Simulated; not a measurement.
# Angle-resolved view of the (100) face of wurtzite AlN (16-atom slab), part 2 of 2

How far below the vacuum do the levels of the (100) face of wurtzite AlN (16-atom slab) lie, and where along the normal do they sit?

DFT, PBE, plane-wave PAW, default files, scalar-relativistic.

So far. Step 2 (The crystal that the slab is cut from): At this lattice the functional leaves a pressure of 3.7 GPa, which widens the bands against the functional's own equilibrium.

### 4. Layer-resolved bands, DOS and potential (continued)

This run's widths, added to any smearing of the DOS itself: Gaussian 0.35 eV, Lorentzian 0.1 eV plus 0.03 an eV of depth. The intensity by binding energy, zero at the valence-band maximum; values in % of the maximum within 13 eV:

```
binding energy (eV)  21.2 eV  100 eV  150 eV  1486.7 eV  5950 eV
                 -1     1.43    1.59    1.61      0.494    0.381
                  0     59.4    68.5    65.5       13.0     7.12
                  1     95.0    95.3    94.9       18.9     9.69
                  2     66.9    68.1    69.8       19.6     14.3
                  3     44.2    47.2    49.4       18.3     16.3
                  4     32.7    37.4    40.3       21.2     22.0
                  5     45.4    51.3    56.0       33.2     37.3
                  6     10.1    11.5    12.6       7.69     8.78
                  7     1.19    1.62    1.88       1.37     1.45
                  8    0.548    1.03    1.30       1.19     1.22
                  9    0.331    1.04    1.42       1.55     1.57
                 10    0.225    1.50    2.18       2.62     2.63
                 11    0.165    3.54    5.28       6.52     6.50
                 12        -    33.0    48.8       57.9     57.1
                 13        -    44.1    70.0       98.2     98.6
                 14        -    34.6    53.9       74.1     75.8
                 15        -    14.2    22.0       31.6     33.9
                 16        -    2.45    3.79       5.33     5.63
                 17        -    1.02    1.57       2.13     2.21
```

Maxima picked by a test of local sharpness, so broad peaks and shoulders can be missing; peaks within 0.45 eV of a curve's cut are left out. Valence peaks, by row:

```csv
photon energy (eV),binding energy (eV),height (% of the maximum within 13 eV),main shell,its share (%)
21.2,4.82,46.89,N 2p,98.42
21.2,1.12,100,N 2p,99.66
21.2,0.1197,67.11,N 2p,99.73
100,12.37,51.11,N 2s,91.53
100,4.77,53.89,N 2p,81.47
100,1.12,100,N 2p,95.77
100,0.1197,77.06,N 2p,94.83
150,12.42,76.9,N 2s,92.35
150,4.77,58.59,N 2p,73.61
150,3.22,49.71,N 2p,80.78
150,1.17,100,N 2p,93.56
150,0.1197,73.69,N 2p,92.21
1487,12.82,100,N 2s,92.74
1487,4.82,34.41,Al 3s,48.84
1487,3.37,21.05,Al 3s,36.75
1487,2.52,21.17,N 2p,38.64
1487,1.27,21.08,N 2p,61.23
1487,0.1197,14.53,N 2p,58.69
5950,12.82,100,N 2s,91.34
5950,4.87,38.22,Al 3s,70.56
5950,2.57,17.14,Al 3s,55.96
5950,0.06973,7.831,N 2s,47.62
```

From the valence-band maximum. Planar mean, electrostatic potential against z:

```csv
z (Å),"planar mean, electrostatic potential (eV)"
0.0,5.59
0.5,5.59
1.0,5.59
1.5,5.59
2.0,5.59
2.5,5.59
3.0,5.59
3.5,5.59
4.0,5.57
4.5,5.50
5.0,5.24
5.5,4.19
6.0,-0.354
6.5,-6.52
7.0,-8.16
7.5,-6.55
8.0,-0.553
8.5,0.0249
9.0,-4.92
9.5,-7.21
10.0,-6.67
10.5,-2.93
11.0,0.565
11.5,-3.07
12.0,-6.72
12.5,-7.18
13.0,-4.81
13.5,0.0959
14.0,-0.694
14.5,-6.70
15.0,-8.15
15.5,-6.43
16.0,-0.158
16.5,4.24
17.0,5.26
17.5,5.51
18.0,5.57
18.5,5.59
19.0,5.59
19.5,5.59
20.0,5.59
20.5,5.59
21.0,5.59
21.5,5.59
```

The intensity has structure finer than the step of the table below, so its rows give means over 1 eV, whole bins alone (the curve runs from -17.1 to 1.41 eV). Peaks (eV: height): Al K-beta -13.1: 100.0, -5.0: 88.2, -2.5: 98.1; Al K-beta, E along x -12.9: 108, -5.1: 83.8, -2.3: 109; Al K-beta, E along y -13.0: 117, -4.9: 96.1, -1.3: 96.1; Al K-beta, E along z -13.5: 83.5, -5.1: 87.3, -2.6: 113, -0.1: 78.9; Al L2,3 -14.2: 39.1, -4.9: 99.7.

Shapes are the site's partial DOS without matrix elements, which overweights lines from ligand s bands. Intensity against emission energy less the core level's binding energy, zero at the valence-band maximum; means over each step; 7 of 9 lines; values in % of the unpolarised maximum:

```
emission energy less the core level's binding energy (eV)  Al K-beta  Al K-beta, E along x  Al K-beta, E along y  Al K-beta, E along z  Al L2,3     N K  N K, E along x
                                                      -16       10.1                  10.7                  10.6                  8.89     4.50  0.0901          0.0877
                                                      -15       38.3                  40.8                  40.0                  34.1     29.3   0.230           0.212
                                                      -14       83.2                  94.0                  82.8                  72.8     38.1   0.419           0.400
                                                      -13       97.6                   106                   113                  74.8     29.3   0.515           0.362
                                                      -12       57.5                  72.6                  64.3                  35.7     14.6   0.493           0.323
                                                      -11       12.9                  16.0                  14.0                  8.60     1.86   0.220           0.213
                                                      -10       5.70                  6.58                  6.17                  4.35    0.883   0.257           0.267
                                                       -9       4.14                  4.53                  4.40                  3.49    0.695   0.365           0.388
                                                       -8       4.37                  4.53                  4.59                  3.98    0.810   0.603           0.652
                                                       -7       7.59                  7.51                  8.09                  7.17     1.68    1.38            1.54
                                                       -6       36.8                  35.9                  38.7                  35.7     29.0    13.3            16.1
                                                       -5       84.2                  79.4                  89.6                  83.5     92.5    42.6            42.8
                                                       -4       70.3                  65.1                  74.4                  71.5     50.9    35.0            37.9
                                                       -3       86.7                  90.0                  71.3                  98.8     36.4    47.3            52.9
                                                       -2       96.0                   105                  83.4                  99.8     26.3    69.2            75.2
                                                       -1       74.0                  68.3                  75.1                  78.5     13.2    80.3            79.7
                                                        0       33.7                  22.6                  22.7                  55.8     3.08    37.5            22.1
```

Sums over each group's atoms; left-over states aren't shared out by site. Site centres, by row:

| group | element | shell | occupied states | centre of occupied part (eV) | centre up to the window's top (eV) |
| --- | --- | --- | --- | --- | --- |
| layer 1 | Al | 3s | 0.5867 | -7.134 | -1.808 |
| layer 1 | Al | 3p | 1.239 | -6.683 | 0.1146 |
| layer 1 | N | 2s | 1.437 | -11.4 | -9.071 |
| layer 1 | N | 2p | 4.608 | -1.549 | -1.031 |
| layer 2 | Al | 3s | 0.5551 | -7.158 | -5.074 |
| layer 2 | Al | 3p | 1.347 | -6.787 | -2.321 |
| layer 2 | N | 2s | 1.411 | -13.03 | -9.597 |
| layer 2 | N | 2p | 4.634 | -3.263 | -2.672 |
| layer 3 | N | 2s | 1.414 | -12.14 | -9.169 |
| layer 3 | N | 2p | 4.62 | -2.394 | -2.018 |
| layer 3 | Al | 3s | 0.5626 | -7.407 | -4.963 |
| layer 3 | Al | 3p | 1.356 | -7.43 | -1.973 |
| middle | Al | 3s | 1.121 | -7.294 | -5.187 |
| middle | Al | 3p | 2.692 | -7.28 | -1.972 |
| middle | N | 2s | 2.8 | -12.57 | -9.396 |
| middle | N | 2p | 9.261 | -2.764 | -2.312 |
| other layers | Al | 3s | 1.704 | -7.232 | -3.599 |
| other layers | Al | 3p | 3.943 | -6.976 | -1.215 |
| other layers | N | 2s | 4.263 | -12.19 | -9.283 |
| other layers | N | 2p | 13.86 | -2.404 | -1.906 |

The spectra weight each projected shell by its atomic cross section (Dirac–Hartree–Slater) and angular factor, for linear light with the analyser at 54.7° from the polarisation. Broadening, on top of any smearing of the DOS itself: a Gaussian of 0.35 eV and a Lorentzian of 0.1 eV plus 0.03 times the binding energy (full widths), Fermi edge at 20 K. Each atom is damped by exp[−depth/(λ cos θ)], θ = 45° from the normal, λ from the universal curve. Curves are cut 10 eV under the photon energy, above any shell that the free atom's threshold puts out of reach, or at the lower edge of the window: 11.2 eV at 21.2 eV, 17.1 eV at 100 eV, 17.1 eV at 150 eV, 17.1 eV at 1486.7 eV and 17.1 eV at 5950 eV. Dipole terms alone, which is rough above 3 keV; no background, satellites or final-state effects.

How the area divides among the shells (%):

```
shell  21.2 eV  100 eV  150 eV  1486.7 eV  5950 eV
Al 3s      0.4     2.5     3.5       16.5     26.7
Al 3p      0.4     4.4     5.3        4.4      2.0
 N 2s      0.0    27.6    36.8       68.4     68.6
 N 2p     99.2    65.5    54.5       10.7      2.7
```

Cross sections used, in Mb an electron:

| shell | 21.2 eV | 100 eV | 150 eV | 1486.7 eV | 5950 eV |
| --- | --- | --- | --- | --- | --- |
| Al 3s | 0.15 | 0.053 | 0.028 | 3.5e-4 | 1.0e-5 |
| Al 3p | 0.070 | 0.040 | 0.018 | 4.0e-5 | 3.1e-7 |
| N 2s | - | 0.23 | 0.12 | 5.8e-4 | 1.0e-5 |
| N 2p | 3.1 | 0.17 | 0.053 | 2.8e-5 | 1.2e-7 |

Regions along c: top from 13.7 to 19.5 Å, middle from 9.2 to 12.8 Å.

States with weight above 0.08 nearest the zero at X of the zone, within the window kept, -6.1 to 6.7 eV (levels that the program groups as degenerate share a row):

```csv
E (eV),"weight, total","weight, top","weight, middle"
-2.19,1.00,0.34,0.28
-2.12,1.00,0.18,0.38
-2.10,1.00,0.47,0.05
-1.88,1.00,0.15,0.38
-1.83,1.00,0.16,0.65
-1.56,1.00,0.06,0.69
-1.49,1.00,0.21,0.29
-1.02,1.00,0.20,0.38
-0.21,1.00,0.45,0.07
-0.18,1.00,0.46,0.05
```

States with weight above 0.08 nearest the zero at Γ of the zone, within the window kept, -6.1 to 6.7 eV (levels that the program groups as degenerate share a row):

```
E (eV)  weight, total  weight, top  weight, middle
 -1.27           1.00         0.06            0.73
 -0.90           1.00         0.37            0.20
 -0.79           1.00         0.08            0.59
 -0.74           1.00         0.31            0.22
 -0.58           1.00         0.22            0.36
 -0.42           1.00         0.11            0.57
 -0.30           1.00         0.43            0.10
 -0.22           1.00         0.28            0.28
 -0.18           1.00         0.42            0.08
 -0.07           1.00         0.36            0.16
```

States with weight above 0.08 nearest the zero at Y of the zone, within the window kept, -6.1 to 6.7 eV (levels that the program groups as degenerate share a row):

```csv
E (eV),"weight, total","weight, top","weight, middle"
-3.27,2.00,0.55,0.54
-2.15,2.00,0.90,0.14
-1.93,2.00,0.46,0.87
-1.63,2.00,0.18,1.23
-1.44,2.00,0.10,1.56
-1.41,2.00,0.69,0.43
-0.99,2.00,0.23,1.00
-0.45,2.00,0.78,0.26
-0.20,2.00,0.71,0.32
3.32,2.00,0.94,0.04
```

States with weight above 0.08 nearest the zero at S of the zone, within the window kept, -6.1 to 6.7 eV (levels that the program groups as degenerate share a row):

```csv
E (eV),"weight, total","weight, top","weight, middle"
-5.13,2.00,0.80,0.28
-2.94,2.00,0.63,0.44
-2.62,2.00,0.15,1.27
-1.91,2.00,0.43,0.63
-1.58,2.00,0.20,1.42
-1.58,2.00,0.83,0.16
-1.18,2.00,0.13,1.00
-1.13,2.00,0.78,0.39
-0.01,2.00,0.89,0.15
3.95,2.00,0.78,0.19
```

The largest force component on a free atom is 0.023 eV/Å, so the atoms are at rest for these settings too.

### 5. Core levels by total-energy differences

System of this step: AlN. The cell holds 32 atoms: 16 Al and 16 N. Cell: a = 6.226 Å, b = 4.981 Å, c = 21.986 Å, α = 90.0°, β = 90.0°, γ = 90.0°. It derives from AlN. How the cell was made: stoichiometric; both faces alike. Regions: L1, 4 atoms (2 N and 2 Al); L2, 4 atoms (2 N and 2 Al); L3, 4 atoms (2 Al and 2 N); mid, 8 atoms (4 Al and 4 N); rest, 12 atoms (6 Al and 6 N). Vacuum lies along c.

XPS shifts tell sites apart. Each chosen atom gets a core hole in a self-consistent pass of its own, in a cell repeated 2×1×1 to part the hole from its images.

Input file input.yaml:

```yaml
crystal:
  lattice:
    - [6.226, 0.0, 0.0]
    - [0.0, 4.981, 0.0]
    - [0.0, 0.0, 21.98645694]
  atoms:
    - { symbol: Al_h, position: [0.5, 0.4777071873, 0.6950714817] }
    - { symbol: Al, position: [1.0, 0.4777071873, 0.6950714817] }
    - { symbol: N_h, position: [0.5, 0.1245551816, 0.7042818478] }
    - { symbol: "N", position: [1.0, 0.1245551816, 0.7042818478] }
    - { symbol: Al_h, position: [0.25, 0.0101446583, 0.6680457073] }
    - { symbol: Al, position: [0.75, 0.0101446583, 0.6680457073] }
    - { symbol: N_h, position: [0.25, 0.6270851939, 0.6654998981] }
    - { symbol: "N", position: [0.75, 0.6270851939, 0.6654998981] }
    - { symbol: N_h, position: [0.25, 0.12, 0.581745385] }
    - { symbol: "N", position: [0.75, 0.12, 0.581745385] }
    - { symbol: Al_h, position: [0.25, 0.5, 0.581745385] }
    - { symbol: Al, position: [0.75, 0.5, 0.581745385] }
    - { symbol: Al, position: [0.5, 0.0, 0.540872693] }
    - { symbol: Al, position: [1.0, 0.0, 0.540872693] }
    - { symbol: N_h, position: [0.5, 0.62, 0.540872693] }
    - { symbol: "N", position: [1.0, 0.62, 0.540872693] }
    - { symbol: Al, position: [0.5, 0.5, 0.459127307] }
    - { symbol: Al, position: [1.0, 0.5, 0.459127307] }
    - { symbol: "N", position: [0.5, 0.12, 0.459127307] }
    - { symbol: "N", position: [1.0, 0.12, 0.459127307] }
    - { symbol: Al, position: [0.25, 0.0, 0.418254615] }
    - { symbol: Al, position: [0.75, 0.0, 0.418254615] }
    - { symbol: "N", position: [0.25, 0.62, 0.418254615] }
    - { symbol: "N", position: [0.75, 0.62, 0.418254615] }
    - { symbol: Al, position: [0.25, 0.5101446583, 0.3319542927] }
    - { symbol: Al, position: [0.75, 0.5101446583, 0.3319542927] }
    - { symbol: "N", position: [0.25, 0.1270851939, 0.3345001019] }
    - { symbol: "N", position: [0.75, 0.1270851939, 0.3345001019] }
    - { symbol: "N", position: [0.5, 0.6245551816, 0.2957181522] }
    - { symbol: "N", position: [1.0, 0.6245551816, 0.2957181522] }
    - { symbol: Al, position: [0.5, -0.0222928127, 0.3049285183] }
    - { symbol: Al, position: [1.0, -0.0222928127, 0.3049285183] }
kpoints:
  mp_grid: { grid: [4, 6, 1] }
scf:
  occupations: { method: fermi_dirac, width: 0.02 }
  n_extra_bands: 13
hamiltonian:
  xc: pbe
  pseudopotentials: { kind: paw }
output:
  forces: true
  write_potential: true
  volumetric_format: []
  core_levels:
    shells: { N_h: "1s", Al_h: "2p" }
    counted_from: conduction_bottom
    add_spin: false
```

Command:

```bash
dft run input.yaml --threads 4 --pin off --max-ram 14336MiB --backend cpu --events-out ev --progress --plain --runs-dir out
```

Elapsed: 8.2 min, on 4 threads of Intel Xeon at 2.50GHz (Skylake/Cascade Lake), shared host; peak memory 1.7 GiB.

Numbers from this step:

```
free energy         : -14779.5515 eV
symmetry operations : 1
```

Levels are total-energy differences with one electron taken from the core. The electron stays in the lowest empty state, so these are excitation energies, not binding energies. The hole's nearest image is 5.0 Å away, and the holes carry no spin, so absolute levels are rough.

```csv
atom,region,shell,level (eV),shift (eV),j lines (eV),doubts
Al1,layer 1,2p,74.08,-0.90,74.35 / 73.94,-
N3,layer 1,1s,396.05,-1.61,-,-
Al5,layer 2,2p,74.04,-0.94,74.31 / 73.90,-
N7,layer 2,1s,397.41,-0.24,-,-
N9,layer 3,1s,397.33,-0.33,-,-
Al11,layer 3,2p,74.98,+0.00,75.26 / 74.84,-
N15,middle,1s,397.66,+0.00,-,-
```

Levels of p, d and f shells are means over their two j lines, weighted by degeneracy; the splitting comes from the atom's own solve. Shifts count from the last listed atom of each element. With the electron kept in the cell, its attraction to the hole differs by site and enters these shifts.

The Al 2p lines of the listed atoms alone (other atoms of the cell aren't counted), as Gaussians 0.3 eV wide, no depth weighting. Table of intensity by Al 2p level; read off at these points:

Al 2p level (eV), intensity (%) and a bar:
```
    73.30          0 
    73.40          0 
    73.50          1 
    73.60          5 #
    73.70         24 #######
    73.80         66 ####################
    73.90         99 ##############################
    74.00         83 #########################
    74.10         47 ##############
    74.20         39 ############
    74.30         50 ###############
    74.33         51 ###############
    74.40         44 #############
    74.50         23 #######
    74.60         14 ####
    74.70         28 ########
    74.80         48 ###############
    74.84         51 ###############
    74.90         46 ##############
    75.00         27 ########
    75.10         18 ######
    75.20         24 #######
    75.30         24 #######
    75.40         13 ####
    75.50          4 #
    75.60          1 
    75.70          0 
    75.80          0
```

The N 1s lines of the listed atoms alone (other atoms of the cell aren't counted), as Gaussians 0.3 eV wide, no depth weighting. Intensity against N 1s level; read off at these points:

```
N 1s level (eV)  intensity (%)
         395.40         1.3e-4
         395.60          0.107
         395.80           7.56
         396.00           46.8
         396.05           50.3
         396.20           24.8
         396.40           1.12
         396.60        0.00447
         396.80         0.0101
         397.00           2.11
         397.20           43.1
         397.40           99.7
         397.60           67.8
         397.80           27.4
         398.00           1.34
         398.20        0.00597
```

### 6. What came out

- ionisation potential: 5.59 eV
- electron affinity (Kohn–Sham): 2.98 eV
- states held at the top: -0.18 eV at X (46 % on each face); -2.10 eV at X (47 % on each face)
- Al core shifts among the listed atoms, from the last listed one: -0.94 to +0.00 eV
- N core shifts among the listed atoms, from the last listed one: -1.61 to +0.00 eV

The valence top of the (100) face of wurtzite AlN (16-atom slab) lies 5.59 eV below the vacuum and the lowest empty level 2.98 eV. The gap on the path is indirect, from a point between X and Γ to Γ. 2 levels of weight over 0.3 between −3.0 and 3.0 eV at the labelled points keep to the outer layers (over 36 % in the top region, under 6 % in the middle), as surface states do (in so thin a slab a quantum-well level with a node in the middle can look the same); of these the nearest to the zero is at -0.18 eV (X). Core shifts: Al -0.94 to +0.00 eV; N -1.61 to +0.00 eV. Among the sites run, the most bound Al 2p level is that of Al11 (layer 3), bonded to 4 N; the least bound, 0.94 eV shallower, that of Al5 (layer 2), bonded to 4 N. Among the sites run, the most bound N 1s level is that of N15 (middle), bonded to 4 Al; the least bound, 1.61 eV shallower, that of N3 (layer 1), bonded to 3 Al. Electronegativity alone would give the other order, so something outweighs it here, such as the screening of the hole. These are excitation energies with the electron kept in the cell, so its attraction to the hole, which differs by site, enters the order. At 21.2 eV the valence spectrum has its highest listed peaks within 10.8 eV at 0.1 eV (N 2p), 1.1 eV (N 2p) and 4.8 eV (N 2p). At 1486.7 eV the valence spectrum has its highest listed peaks within 13 eV at 4.8 eV (mixed, Al 3s leading) and 12.8 eV (N 2s). The shell named is the one with most of the intensity, cross sections included, not always the one with most states there. In the main run, from 1486.7 eV towards hard X-rays the Al 3s share grows by 10 points, as its cross section falls more slowly with photon energy than those of the shells it gains on. The slab's own atoms span 9.0 Å, so bulk bands appear as a few quantum-well levels, and states of the two faces can mix. The affinity uses the Kohn–Sham gap, which is too small, so the true affinity is lower and the true ionisation potential usually higher.

[Logs are printed without paths, hosts, clocks, repeated set-up lines and the standing remarks that a program may print on its own settings, such as how far it seeks lower states.]

[Hosts, paths, dates, database ids (printed as entryN), source tags and the programs' standing remarks are cut or masked in the printed files.]

[Maps of the electrostatic potential energy from the program leave out the sawtooth potential of an applied field or a dipole correction, so their vacuum need not be flat; work functions include it.]
